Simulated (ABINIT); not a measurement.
# CdI2 (P-3m1): how ε∞ follows the gap

The empty bands of CdI2 (P-3m1) are shifted up rigidly by Δ, and ε∞ along x is computed for each shift. x, y and z are the Cartesian axes of the input cell.

It takes space group P-3m1 (No. 164, trigonal). The conventional cell has a = 4.244 Å, b = 4.244 Å, c = 6.859 Å, α = 90.00°, β = 90.00°, γ = 120.00°. I on site d has 3 Cd at 2.99 Å as nearest neighbours. Cd on site a has 6 I at 2.99 Å as nearest neighbours.

Method: ABINIT 10.8.3, PBE, independent particles, k-mesh 9×9×5, Lorentzian half width 0.04 eV.

Launch of the response step: `optic optic.abi`. The series took 8.0 min in all, its band step included, on 4 threads of Intel(R) Xeon(R) Processor @ 2.70GHz, on a shared host.

```tsv
Δ (eV)	ε∞ along x
0.00	6.005
0.40	5.661
0.80	?
1.20	5.108
1.60	4.882
2.00	4.681
```

With one effective transition at E₀ and fixed dipole strength, ε∞ − 1 = A/(E₀ + Δ), so 1/(ε∞ − 1) is linear in Δ.

Working, on the rows shown:

| x = Δ (eV) | y = 1/(ε∞ − 1) |
| --- | --- |
| 0 | 0.1998 |
| 0.4 | 0.214546 |
| 1.2 | 0.243427 |
| 1.6 | 0.257599 |
| 2 | 0.271665 |

Means: x̄ = 1.04, ȳ = 0.23741. Σ(x − x̄)(y − ȳ) = 0.0989, Σ(x − x̄)² = 2.752. Slope = 0.0989 / 2.752 = 0.03594; intercept = ȳ − slope · x̄ = 0.20003. Turned back into ε∞ along x, the line misses the rows shown by at most 0.0058.

Question: Fill in the last column of the withheld row.

Answer: At x = 0.8 the line gives y = 0.22878, that is 5.371. The run gave 5.365, so the interpolation is off by 0.006, 0.5 % of the range in the table.

Refitted with all rows, the slope is 0.03592 and the intercept 0.20011. These give E₀ = intercept/slope = 5.6 eV, far above the least direct gap of 2.62 eV: most of the screening comes from transitions well over the edge. Over the first step ε∞ falls by 14 % per eV. The cell comes from an older database entry, whose edges can be off by a per cent or so. Excitons are left out and so are local fields; PBE gaps are as a rule too small. The values come from a sum over the points of one k-mesh and carry its error, which grows as the direct gap shrinks. Spin-orbit coupling is left out.

[Logs are printed without paths, hosts, clocks, repeated set-up lines and the standing remarks that a program may print on its own settings, such as how far it seeks lower states.]
